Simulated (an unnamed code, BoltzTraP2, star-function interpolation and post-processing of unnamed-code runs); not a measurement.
# Lorenz number and thermopower of p-type 3R-MoS₂ at 600 K and 3×10¹⁹ holes per cm³

The heat conductivity of a doped thermoelectric is measured as a sum. To find the part carried by the lattice, one subtracts the electronic part LσT, with σ the measured electrical conductivity and L the Lorenz number. The Sommerfeld value of L belongs to metals. We ask what replaces it in the rhombohedral polytype 3R-MoS₂ at a hole density between the non-degenerate and the degenerate limit, and what thermopower goes with it.

## From the Boltzmann equation to a variance

Let E be the hole energy, counted from the valence edge into the band, μ the chemical potential on the same scale, and q = +e. The linearised Boltzmann equation with a relaxation time τ gives, along a principal axis z,

δf = τ v (−∂f/∂E) [qℰ − (E − μ)(dT/dz)/T]

where ℰ is the electric field including the gradient of μ. Each hole carries charge q and heat E − μ. With the density of states D(E), we define

σ(E) = q² τ ⟨v²⟩ D(E)

K_r = ∫ σ(E) (E − μ)^r (−∂f/∂E) dE

The charge and heat currents are then

J = K₀ℰ − (K₁/qT) dT/dz

J_Q = (K₁/q)ℰ − (K₂/q²T) dT/dz

Uniform temperature gives σ = K₀. Zero current gives ℰ = S dT/dz, hence

S = K₁/(qT K₀)

κ_e = (K₂ − K₁²/K₀)/(q²T)

Now set x = E/k_BT and η = μ/k_BT, and let ⟨…⟩ denote the average with weight σ(x)(−∂f/∂x). Since K_r/K₀ = (k_BT)^r ⟨(x − η)^r⟩,

S = (k_B/q)(⟨x⟩ − η)

L = κ_e/(σT) = (k_B/e)² (⟨x²⟩ − ⟨x⟩²)

The Lorenz number measures the spread in energy of the holes that carry the current.

## One parabolic valley, constant τ

Two approximations enter here: the valley is a parabolic ellipsoid, and τ does not depend on energy. Then D ∝ E^(1/2) and ⟨v²⟩ = 2E/(3m_i) along axis i, so σ(x) ∝ x^(3/2). The prefactor, with τ and m_i, cancels from L and S, which are therefore the same along and across the layers. Integration by parts gives

∫₀^∞ x^(3/2+r) (−∂f/∂x) dx = (3/2 + r) ∫₀^∞ x^(1/2+r) f dx = Γ(5/2 + r) F_(1/2+r)(η)

with the normalised Fermi–Dirac integrals F_j. Dividing by the case r = 0,

⟨x⟩ = (5/2) F₃/₂/F₁/₂

⟨x²⟩ = (35/4) F₅/₂/F₁/₂

**Without degeneracy**, −∂f/∂x ∝ e^(−x). For a general power σ ∝ x^s, gamma functions give ⟨x⟩ = s + 1 and ⟨x²⟩ = (s + 2)(s + 1), so the variance is s + 1. Here s = 3/2 and L = (5/2)(k_B/e)².

**At strong degeneracy**, σ(x) hardly varies across the narrow peak of −∂f/∂x. With y = x − η, the variance is

∫ y² e^y/(1 + e^y)² dy = 4 ∫₀^∞ y/(1 + e^y) dy = π²/3

which is the Sommerfeld result.

## Fixing η by the density

Rescaling the wavevector axes turns the ellipsoid into a sphere of mass m_d = (m_l m_t²)^(1/3). With two spin states and g valleys,

D(E) = 4πg (2m_d/h²)^(3/2) E^(1/2)

p = ∫ D f dE = N_v F₁/₂(η), N_v = 2g (2πm_d k_BT/h²)^(3/2)

To invert this, put z = e^η and u = p/N_v. Expanding f in powers of e^(−x) gives, for η < 0,

F_j(η) = z − z²/2^(j+1) + z³/3^(j+1) − …

Solving u = F₁/₂ for z order by order gives z = u + u²/√8 + (1/4 − √3/9)u³ + …, and the logarithm is the Joyce–Dixon series:

η = ln u + u/√8 − (√3/9 − 3/16)u²

## The numbers for 3R-MoS₂

The valence edge lies at the point T of the zone boundary, on the stacking axis, and the gap is indirect.

| quantity | symbol | value | unit | origin |
| --- | --- | --- | --- | --- |
| temperature | T | 600 | K | chosen condition |
| hole density | p | 3.00×10¹⁹ | cm⁻³ | chosen condition |
| longitudinal mass of the valence valley at the T point | m_l | 0.826 | m₀ | computed [1] |
| transverse mass (twofold) of the valence valley at the T point | m_t | 0.846 | m₀ | computed [1] |
| number of equivalent valleys in the zone | g | 1 | – | computed [1] |
| distance from the valence edge to the next valleys, 6 at a point on a mirror plane, axis or lower-symmetry position that has no name (context) | ΔE_next | 0.533 | eV | computed [1] |
| fundamental gap, indirect, from the T point to the point 0.53 of the way from Γ to S0 (context) | E_g | 1.00 | eV | computed [1] |

[1] Computed: unnamed code, DFT PBE, spin-orbit coupling, plane waves, PAW.

Constants: k_B = 8.6173×10⁻⁵ eV/K; h = 6.6261×10⁻³⁴ J s; k_B = 1.3806×10⁻²³ J/K; m_0 = 9.1094×10⁻³¹ kg; e = 1.6022×10⁻¹⁹ C.

Thermal energy:

k_BT = 8.6173×10⁻⁵ eV/K × 600 K = 0.05170 eV

The gap is about 19 times this energy, so electrons play no part. Density-of-states mass:

m_d = (0.826 × 0.846²)^(1/3) m₀ = 0.839 m₀

Effective density of states for the free-electron mass, with 10⁻⁶ converting m⁻³ to cm⁻³:

N₀ = 2(2πm₀k_BT/h²)^(3/2)

N₀ = 2 × [2π × 9.1094×10⁻³¹ × 1.3806×10⁻²³ × 600/(6.6261×10⁻³⁴)²]^(3/2) × 10⁻⁶ = 7.097×10¹⁹ cm⁻³

For the single valley:

N_v = 1 × 0.839^(3/2) × 7.097×10¹⁹ cm⁻³ = 5.45×10¹⁹ cm⁻³

Reduced density and Fermi level:

u = 3.00×10¹⁹/5.45×10¹⁹ = 0.5505

η = −0.5969 + 0.1946 − 0.0015 = −0.4038

The Fermi level lies in the gap, less than one k_BT from the band. At this η, numerical quadrature of

F_j(η) = [1/Γ(j+1)] ∫₀^∞ x^j dx/(1 + e^(x−η))

gives the following values. The alternating series above reproduces them on a pocket calculator, with about twenty terms for j = 1/2 and fewer for the others.

Fermi-Dirac integrals at this η (normalised Fermi-Dirac integrals F_j(η) = [1/Γ(j+1)] ∫₀^∞ x^j dx/(1 + e^{x−η}) by numerical quadrature):

| j | F_j(η) |
| --- | --- |
| 1/2 | 0.55049 |
| 3/2 | 0.60352 |
| 5/2 | 0.63353 |

The first entry returns the reduced density, which checks the inversion. The averages are

⟨x⟩ = 2.5 × 0.60352/0.55049 = 2.7408

⟨x²⟩ = 8.75 × 0.63353/0.55049 = 10.070

Since J/C = V,

(k_B/e)² = (1.3806×10⁻²³/1.6022×10⁻¹⁹)² = 0.7425×10⁻⁸ V²/K²

L = 0.7425×10⁻⁸ × (10.070 − 2.7408²) = 1.90×10⁻⁸ V²/K²

The Sommerfeld value, for contrast, is

L₀ = (π²/3) × 0.7425×10⁻⁸ = 2.44×10⁻⁸ V²/K²

The thermopower is

S = (1.3806×10⁻²³/1.6022×10⁻¹⁹) × 10⁶ × (2.7408 + 0.4038) = 271.0 μV/K

| step | symbol | value | unit |
| --- | --- | --- | --- |
| thermal energy | k_BT | 0.05170 | eV |
| density-of-states mass of one valley | m_d | 0.839 | m₀ |
| effective density of states for a free-electron mass | N_0 | 7.097×10¹⁹ | cm⁻³ |
| effective density of states of the edge valleys | N_v | 5.45×10¹⁹ | cm⁻³ |
| reduced density | u | 0.5505 | – |
| reduced Fermi level (Joyce-Dixon series) | η | −0.4038 | – |
| F_{1/2}(η) | F_1/2 | 0.55049 | – |
| F_{3/2}(η) | F_3/2 | 0.60352 | – |
| F_{5/2}(η) | F_5/2 | 0.63353 | – |
| mean transported energy in units of k_BT | ⟨x⟩ | 2.7408 | – |
| mean square | ⟨x^2⟩ | 10.070 | – |
| (k_B/e)² | (k_B/e)^2 | 0.7425 | 10⁻⁸ V²/K² |
| Lorenz number | L | 1.90 | 10⁻⁸ V²/K² |
| Sommerfeld value | L_0 | 2.44 | 10⁻⁸ V²/K² |
| thermopower | S | 271.0 | μV/K |

## Against the full bands

The reference is a computed one: Boltzmann transport over the full PBE bands with spin–orbit coupling, again with rigid bands and constant τ. The masses of the ellipsoid come from the same level of theory and the same cell, which was relaxed with PBEsol and not with PBE. The comparison therefore tests the shape of the band. The scattering law, the functional and the layer spacing are common to both sides and remain untested.

| quantity | estimate | reference | unit | estimate less reference |
| --- | --- | --- | --- | --- |
| Lorenz number, parabolic band | 1.90 | 1.89 (a) | 10⁻⁸ V²/K² | +0.010 (+0.5 %) |
| Sommerfeld value used at this density | 2.44 | 1.89 (a) | 10⁻⁸ V²/K² | +0.550 (+29 %) |
| thermopower | 271.0 | 273.2 (a) | μV/K | −2.2 (−0.8 %) |
| reduced Fermi level η | −0.4038 | −0.443 (a) | – | +0.039 |

(a) Full calculation: unnamed-code runs, post-processed by BoltzTraP2 26.3.1, DFT PBE, spin-orbit coupling, plane waves, PAW; rigid bands, constant relaxation time.

The parabolic Lorenz number lies 0.5 % above that of the full bands. The Sommerfeld value is 29 % above the same reference; if τ is constant, subtracting it would overstate the electronic heat conductivity by that fraction and make the lattice part too small.

The thermopower is 2.2 μV/K low, and the Fermi level accounts for it. The full bands hold the same density with η lower by 0.039. Multiplied by k_B/e, about 86 μV/K, this raises S by some 3 μV/K, and the accompanying small fall of ⟨x⟩ takes part of that back. Sign and size both fit.

A lower η at equal density means that the full bands offer a few per cent more states within thermal reach than the ellipsoid does. The next valleys cannot supply them, because they lie about ten k_BT deeper. The extra states must belong to the edge valley itself. In which direction the band departs from the ellipsoid, these numbers do not tell. That would take a comparison of band and parabola along several lines through T, within a few k_BT of the edge, which is left out here.

## How far to trust the values

The mass along the axis depends on the overlap of orbitals across the gap between layers, and so on the layer spacing. That spacing comes from PBEsol while the bands come from PBE, so it is not the equilibrium spacing of the functional that gives the masses, nor is it compared here with a measured one. How large an error in m_d follows from this and from the functional itself, we have not determined. As a scale, an error of 10 % in m_d changes N_v by about 15 % and S by roughly 10 μV/K; a heavier mass raises S. The Lorenz number moves by less than 1 %, since it is still close to its non-degenerate limit. In a real crystal at this doping, band tails and incomplete ionisation of the acceptors would also shift η, and with it mainly S.

The weak point for both quantities is the constant τ. If phonons scatter holes at a rate proportional to the density of final states, then τ ∝ E^(−1/2) and s falls from 3/2 to 1. In the non-degenerate limit this lowers L by a fifth, to 2(k_B/e)², and S by half of k_B/e, roughly 40 μV/K.

## The next calculation

The next step is a relaxation time computed from the electron–phonon coupling, with scattering by ionised acceptors added. Phonon scattering of the kind just described would lower both L and S. Ionised acceptors scatter fast holes less than slow ones, which raises s and pushes both quantities up. At 600 K we expect the phonons to prevail, so that, for the bands used here, 1.90×10⁻⁸ V²/K² and 271 μV/K are more likely too high than too low; this is a conjecture about the balance of the two mechanisms. It does not cover an error in the masses, which can move S either way. Repeating the bands at the measured layer spacing would show how much of that error comes from the cell.

Measured cost of this study's runs, whether or not they are used above (MoS2, 3 atoms), all on 2 threads of Intel Xeon Platinum 8375C at 2.90GHz (Ice Lake), shared host:

| program | run | level | k-mesh | cutoff | dense mesh | runs | wall time |
| --- | --- | --- | --- | --- | --- | --- | --- |
| unnamed code | cell relaxation | PBEsol | 12×12×12 | 420 eV | – | 2 | 17 to 62 s each |
| unnamed code | SCF | PBE, spin-orbit | 12×12×12 | 420 eV | – | 1 | 48 s |
| unnamed code | SCF, dense-mesh levels and bands, from a saved state | PBE, spin-orbit | 12×12×12 | 420 eV | 18×18×18 | 1 | 2.4 min |
| unnamed code | SCF and states at listed k-points, from a saved state | PBE, spin-orbit | 12×12×12 | 420 eV | – | 1 | 68 s |
| BoltzTraP2 | BoltzTraP2 interpolation and integration | PBE, spin-orbit | – | – | 18×18×18 | 1 | 20 s |

[Starting structures of one or more of these runs were taken from the Crystallography Open Database.]
